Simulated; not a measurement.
# From HSE06 to G0W0: P (layers cut from the bulk crystal), part 2 of 2

Wanted: the fundamental gap of P (layers cut from the bulk crystal) with a many-body correction, and what it costs.

HSE06, then G0W0 on it, plane waves, PAW. Known limits of the many-body steps: not at the basis limit; coarse mesh for a sheet.

So far. Step 2 (HSE06 levels on the mesh and at the corners of the zone): The gap is direct, at Γ.

In doubt: masses and optical values from hybrid runs of this build are listed as unsure, which bears on the screening that GW takes from such a start.

## Step 3: The quasiparticle correction

Now the one-shot GW correction: screening in the RPA, then the self-energy of the levels asked for.

This step: G0W0 on HSE06, plane waves, PAW.

The input, input.yaml:

```yaml
crystal:
  lattice:
    - [4.4390622987, 0.0, 0.0]
    - [0.0, 3.2970572555, 0.0]
    - [0.0, 0.0, 27.4]
  atoms:
    - { symbol: P, position: [0.4175124655, 0.3983795, 0.4612794121] }
    - { symbol: P, position: [0.0824875345, 0.8983795, 0.4612794121] }
    - { symbol: P, position: [0.9175124655, 0.8983795, 0.5387205879] }
    - { symbol: P, position: [0.5824875345, 0.3983795, 0.5387205879] }
  periodic: [true, true, false]
kpoints:
  mp_grid: { grid: [6, 8, 1] }
hamiltonian:
  xc: hse06
scf:
  occupations: { method: fixed }
gw:
  n_empty_bands: 302
  ecut_chi: 48.0
  qp_bands: [v2, c2]
  qp_kpoints: band_edges
  screening: { model: contour_deformation }
```

On the command line:

```
$ dft run input.yaml --threads 2 --pin off --max-ram 92160MiB --backend cuda --events-out ev --progress --plain --runs-dir out --devices 1 --max-vram 13GiB  # rebuilt from the run's record
```

Numbers of over 12 decimals in the logs are rounded to 6 here.

Output:

```text
GPUs: using 1 of 1 available (devices: 1).
[...]
GPU FFT provider: cuFFT
GPU libraries: cuBLAS 13.8.2, cuFFT 12.4.0, cuSOLVER 12.3.4
Crystal: 4 atoms, lattice volume = 401.022 Å³
Basis set: ecut = 420 eV, 7891 PW (Γ)
Bands: 14, of which v1, the nominal top of the filled ones, is band 10 counted from 1 (9 counted from 0)
Symmetry: 8 space group operations
[...]
k-points: 20 of 48
[...]
GPU buffer pool allocated for 138240 grid points (all kernels)
[...]
SCF iter   1: F=—  HF=-3022.623389 eV  |F-HF|=—  |Δ(HF+E_count)|=         —  Δρ=1.25e-3  dr2=8.17e-3  ethr=1.77e-3  ⟨swp⟩=8.1  Hψ=1670  notcnv=0
[...]
SCF iter   4: F=-3022.623988 eV  HF=-3022.623960 eV  |F-HF|=2.80e-5  |Δ(HF+E_count)|=   6.08e-5  Δρ=1.17e-4  dr2=3.06e-5  ethr=1.07e-6  ⟨swp⟩=3.0  Hψ=779  notcnv=0
SCF 1 stopped early in 4 iterations: F = -3022.623988 eV  dr2 = 3.06e-5
[...]
GPU FFT provider: cuFFT
GPU libraries: cuBLAS 13.8.2, cuFFT 12.4.0, cuSOLVER 12.3.4
[...]
GPU buffer pool allocated for 138240 grid points (all kernels)
[...]
Frozen-core exchange: fock
SCF iter   1: F=—  HF=-3024.410862 eV  |F-HF|=—  |Δ(HF+E_count)|=         —  Δρ=1.80e-3  dr2=1.27e-2  ethr=1.53e-6  ⟨swp⟩=8.4  Hψ=1734  notcnv=0
[...]
SCF iter   6: F=-3024.414640 eV  HF=-3024.414641 eV  |F-HF|=1.49e-6  |Δ(HF+E_count)|=   1.32e-5  Δρ=1.33e-5  dr2=3.10e-6  ethr=1.19e-7  ⟨swp⟩=3.0  Hψ=844  notcnv=0
SCF 2 stopped early in 6 iterations: F = -3024.414640 eV  dr2 = 3.10e-6
[...]
hybrid outer 1: dexx = +1.081e-2 eV, tail = 9.36e-6 eV
GPU FFT provider: cuFFT
GPU libraries: cuBLAS 13.8.2, cuFFT 12.4.0, cuSOLVER 12.3.4
GPU buffer pool allocated for 138240 grid points (all kernels)
[...]
Frozen-core exchange: fock
SCF iter   1: F=—  HF=-3024.414684 eV  |F-HF|=—  |Δ(HF+E_count)|=         —  Δρ=9.81e-6  dr2=4.52e-7  ethr=2.34e-7  ⟨swp⟩=3.0  Hψ=680  notcnv=0
[...]
SCF iter   3: F=-3024.414684 eV  HF=-3024.414685 eV  |F-HF|=5.13e-8  |Δ(HF+E_count)|=   6.80e-7  Δρ=3.06e-6  dr2=7.11e-8  ethr=2.19e-10  ⟨swp⟩=5.0  Hψ=1052  notcnv=0  defer=7
SCF 3 converged in 3 iterations: F = -3024.414684 eV  dr2 = 7.11e-8
[...]
NSCF: frozen V_eff on 20 k-points
Exchange-term sweep: 0 of 20 (spin, k) points
Exchange-term sweep: 1 of 20 (spin, k) points
Exchange-term sweep: 2 of 20 (spin, k) points
Exchange-term sweep: 3 of 20 (spin, k) points
Exchange-term sweep: 4 of 20 (spin, k) points
Exchange-term sweep: 5 of 20 (spin, k) points
Exchange-term sweep: 6 of 20 (spin, k) points
Exchange-term sweep: 7 of 20 (spin, k) points
Exchange-term sweep: 8 of 20 (spin, k) points
Exchange-term sweep: 9 of 20 (spin, k) points
Exchange-term sweep: 10 of 20 (spin, k) points
Exchange-term sweep: 11 of 20 (spin, k) points
Exchange-term sweep: 12 of 20 (spin, k) points
Exchange-term sweep: 13 of 20 (spin, k) points
Exchange-term sweep: 14 of 20 (spin, k) points
Exchange-term sweep: 15 of 20 (spin, k) points
Exchange-term sweep: 16 of 20 (spin, k) points
Exchange-term sweep: 17 of 20 (spin, k) points
Exchange-term sweep: 18 of 20 (spin, k) points
Exchange-term sweep: 19 of 20 (spin, k) points
Exchange-term sweep: 20 of 20 (spin, k) points
G₀W₀ screening: q 1/20
[... further progress lines ...]
[...]
Free energy (F): -3024.414685 eV
Frozen-core exchange: fock
[...]
Internal energy: -3024.414685 eV  (E = F + TS)
E sigma→0 (E₀):  -3024.414685 eV
Fermi energy:    -5.347315 eV
[...]
--- Band table (eV; the first three rows and the last of 20) ---
  k-point 0: bands = [... 6 lower, -9.1392, -7.4015, -7.2744, -5.3473, -3.9521, -3.0715]
  k-point 1: bands = [... 6 lower, -10.0636, -8.1571, -7.3108, -5.4169, -3.7550, -2.0047]
  k-point 2: bands = [... 6 lower, -9.8299, -8.6030, -7.2299, -5.8658, -3.4023, -3.1785]
  k-point 19: bands = [... 6 lower, -10.7147, -10.7147, -6.8078, -6.8078, -2.1616, -2.1616]
  the weakly bound empty levels are not read free of the cell's end (exact_exchange)
  guard bands above this table: 2 of the run's 14 bands. The solve was not asked for them (output.publish_guard_bands: true or output.eigenvalues: true publishes all)
--- G₀W₀: contour deformation, 6 samples at zero and on the imaginary axis and 1 off it, 48 q-points, 302 empty bands' worth ---
  eigenvalues of the whole cell's RPA ε∞ on this k-mesh (on a slab, of 1 + 4πα/V) = 1.1542, 2.6676, 3.2118; static W/v taken at q = 0 is 0.557080
  gw.qp_kpoints: band_edges: 10 of 20 stored k-points solved, in 1 pass; an edge of the gap read off the rows below is read off those points alone
    valence top: of the k-points left out ik 11 came nearest to being solved in a further pass, in band 10 (counted from 1, as in the quasiparticle table): it holds the edge there only if its correction is more favourable than any solved in that band by at least 0.678 eV; those differ by 0.079 eV
    conduction bottom: of the k-points left out ik 4 came nearest to being solved in a further pass, in band 11 (counted from 1, as in the quasiparticle table): it holds the edge there only if its correction is more favourable than any solved in that band by at least 0.591 eV; those differ by 0.142 eV
    ik  band        ε_KS         Σx   Σc(E_QP)       V_xc       Z   E_QP_lin       E_QP  E_QP is
     0     9     -7.2744   -16.9768     1.6259   -15.4491  0.7598    -7.1764    -7.1761  root
     0    10     -5.3473   -15.3324     1.1529   -14.1369  0.7611    -5.3900    -5.3899  root
     0    11     -3.9521    -7.3698    -2.8743   -10.7665  0.7744    -3.4212    -3.4297  root
     0    12     -3.0715    -7.6376    -3.5248   -11.7686  0.7723    -2.4522    -2.4652  root
     1     9     -7.3108   -14.9833     1.8156   -13.0444  0.7388    -7.4346    -7.4341  root
     1    10     -5.4169   -15.6270     1.2280   -14.3692  0.7597    -5.4468    -5.4467  root
     1    11     -3.7550    -7.3274    -2.9461   -10.7987  0.7733    -3.2210    -3.2298  root
     1    12     -2.0047    -8.4332    -3.7006   -12.7631  0.7520    -1.3596    -1.3754  root
     2     9     -7.2299   -15.3929     1.8166   -13.4926  0.7417    -7.3138    -7.3136  root
     2    10     -5.8658   -15.7499     1.3627   -14.3590  0.7552    -5.8940    -5.8940  root
     2    11     -3.4023    -7.9353    -3.2846   -11.7947  0.7701    -2.8165    -2.8276  root
     2    12     -3.1785    -7.2587    -3.1492   -10.9407  0.7692    -2.6362    -2.6458  root
     3     9     -7.5583   -15.4871     1.8157   -13.6176  0.7353    -7.6122    -7.6121  root
     3    10     -6.7328   -15.5834     1.5749   -13.9655  0.7449    -6.7759    -6.7759  root
     3    11     -3.6365    -7.6586    -3.0873   -11.2752  0.7739    -3.0983    -3.1072  root
     3    12     -2.8469    -7.0408    -3.4877   -11.0566  0.7703    -2.3094    -2.3189  root
     5     9     -6.5939   -15.4495     1.5620   -13.8087  0.7495    -6.6728    -6.6726  root
     5    10     -6.2437   -14.9938     1.2948   -13.6373  0.7514    -6.3054    -6.3053  root
     5    11     -3.2092    -7.3382    -2.8923   -10.7346  0.7710    -2.6963    -2.7052  root
     5    12     -2.9251    -7.5161    -3.5826   -11.7029  0.7718    -2.3077    -2.3209  root
     9     9     -7.0742   -15.6458     1.7619   -13.8280  0.7415    -7.1302    -7.1301  root
     9    10     -7.0742   -15.6458     1.7619   -13.8280  0.7415    -7.1302    -7.1301  root
     9    11     -3.3776    -7.4108    -3.3139   -11.2654  0.7728    -2.8273    -2.8370  root
     9    12     -3.3776    -7.4108    -3.3139   -11.2654  0.7728    -2.8273    -2.8370  root
    10     9     -7.5368   -15.4022     1.8839   -13.4729  0.7251    -7.5825    -7.5822  root
    10    10     -5.6616   -15.9436     1.3166   -14.6160  0.7618    -5.6726    -5.6726  root
    10    11     -2.6723    -7.6789    -3.4347   -11.7062  0.7688    -2.0666    -2.0797  root
    10    12     -2.6251    -9.1586    -3.5651   -13.4088  0.7680    -1.9226    -1.9400  root
    13     9     -7.4560   -15.2514     1.8807   -13.2817  0.7342    -7.5452    -7.5450  root
    13    10     -6.5952   -15.6431     1.6579   -13.9273  0.7471    -6.6532    -6.6530  root
    13    11     -2.7455    -7.6797    -3.3897   -11.6263  0.7676    -2.1774    -2.1886  root
    13    12     -1.9237    -7.1286    -3.5676   -11.2479  0.7584    -1.3601    -1.3719  root
    16     9     -6.3512   -16.0516     1.4968   -14.5584  0.7558    -6.3476    -6.3476  root
    16    10     -6.3512   -16.0516     1.4968   -14.5584  0.7558    -6.3476    -6.3476  root
    16    11     -1.7565    -8.5285    -3.7536   -12.9279  0.7546    -1.0938    -1.1107  root
    16    12     -1.7565    -8.5285    -3.7536   -12.9279  0.7546    -1.0938    -1.1107  root
    19     9     -6.8078   -15.5831     1.7533   -13.7548  0.7433    -6.8830    -6.8828  root
    19    10     -6.8078   -15.5831     1.7533   -13.7548  0.7433    -6.8830    -6.8828  root
    19    11     -2.1616    -7.1630    -3.4702   -11.1884  0.7643    -1.5944    -1.6064  root
    19    12     -2.1616    -7.1630    -3.4702   -11.1884  0.7643    -1.5944    -1.6064  root
```

The job ended after 3.2 min (1 × NVIDIA H100 80GB HBM3 (shared by 6 runs) with 2 threads of AMD EPYC 7R13 (Zen 3), shared host; peak memory 2.8 GiB).

This step gave:

- bands summed: 312
- plane waves in the screening matrix: 309
- q-points in the mesh: 48
- G0W0 gap on the mesh: 1.960 eV
- k of the valence top: 0, 0, 0
- k of the conduction bottom: 0, 0, 0
- starting gap on the mesh: 1.395 eV
- Z at the valence top: 0.7611
- Z at the conduction bottom: 0.7744
- least direct G0W0 gap on the computed points: 1.960 eV

The gap on the mesh goes from 1.40 eV to 1.96 eV, a correction of +0.56 eV. Between the two edge states, bare exchange in place of the xc potential would open the gap by 4.59 eV, and correlation takes back 4.03 eV.

Limits: finite bands, cutoff and mesh; coarse mesh for a sheet. v1 is the top filled band, c1 the lowest empty one. The levels before and after the correction (eV, zero at the valence-band top of each column):

|  | conduction bottom | valence top |
| --- | --- | --- |
| HSE06 | 1.40 | 0.00 |
| G0W0 | 1.96 | 0.00 |

|  | level | occupation | energy (eV) |
| --- | --- | --- | --- |
| HSE06 | Γ v2 | 2 | -1.927 |
| HSE06 | Γ v1 | 2 | 0.000 |
| HSE06 | Γ c1 | 0 | 1.395 |
| HSE06 | Γ c2 | 0 | 2.276 |
| G0W0 | Γ v2 | 2 | -1.786 |
| G0W0 | Γ v1 | 2 | 0.000 |
| G0W0 | Γ c1 | 0 | 1.960 |
| G0W0 | Γ c2 | 0 | 2.925 |

How the two edges are built up, in eV (the quasiparticle level is the starting level plus Σx plus Σc less Vxc):

| run | edge | start | Σx | Σc | Vxc | Z | QP |
| --- | --- | --- | --- | --- | --- | --- | --- |
| G0W0 | valence top | -5.35 | -15.33 | 1.15 | -14.14 | 0.76 | -5.39 |
| G0W0 | conduction bottom | -3.95 | -7.37 | -2.87 | -10.77 | 0.77 | -3.43 |

For a hybrid start, Vxc holds its share of exact exchange.

## Step 4: What came out

```
HSE06 gap            : 1.41 eV, direct
G0W0 gap on the mesh : 1.96 eV, from k = Γ to k = Γ
GW settings          : 6×8×1 mesh, 302 empty bands, screening to 48 eV
known limits         : not at the basis limit; coarse mesh for a sheet
```

In words: G0W0 changes the gap by +0.56 eV, from 1.40 eV to 1.96 eV on the mesh: the valence edge shifts by −0.04 eV and the conduction edge by +0.52 eV on the run's own scale; in a sheet such absolute shifts are far from their band limit. Z is 0.76 and 0.77 at the edges, as usual for well-defined quasiparticles. The GW step took 3.2 min, about 11 times the 17 s of the HSE06 step. Bands and cutoff are finite, so the gap is not at the basis limit. The miss can reach some tenths of an eV and take either sign; the mesh is an error of its own. The mesh in the plane is coarse for a sheet; gap and any exciton binding can still move on denser ones.

[Paths, hosts, dates, memory and timing lines, banners, echoed tables and standing remarks are left out of the program output.]

[Logs are printed without paths, hosts, clocks, repeated set-up lines and the standing remarks that a program may print on its own settings, such as how far it seeks lower states.]

[Runs of the session that timed out or met a known fault of the program may be left out.]

[Cells called generated may have been cut or substituted from an entry of the Crystallography Open Database or the Materials Project.]

[Hosts, paths, dates, database ids (printed as entryN), source tags and the programs' standing remarks are cut or masked in the printed files.]
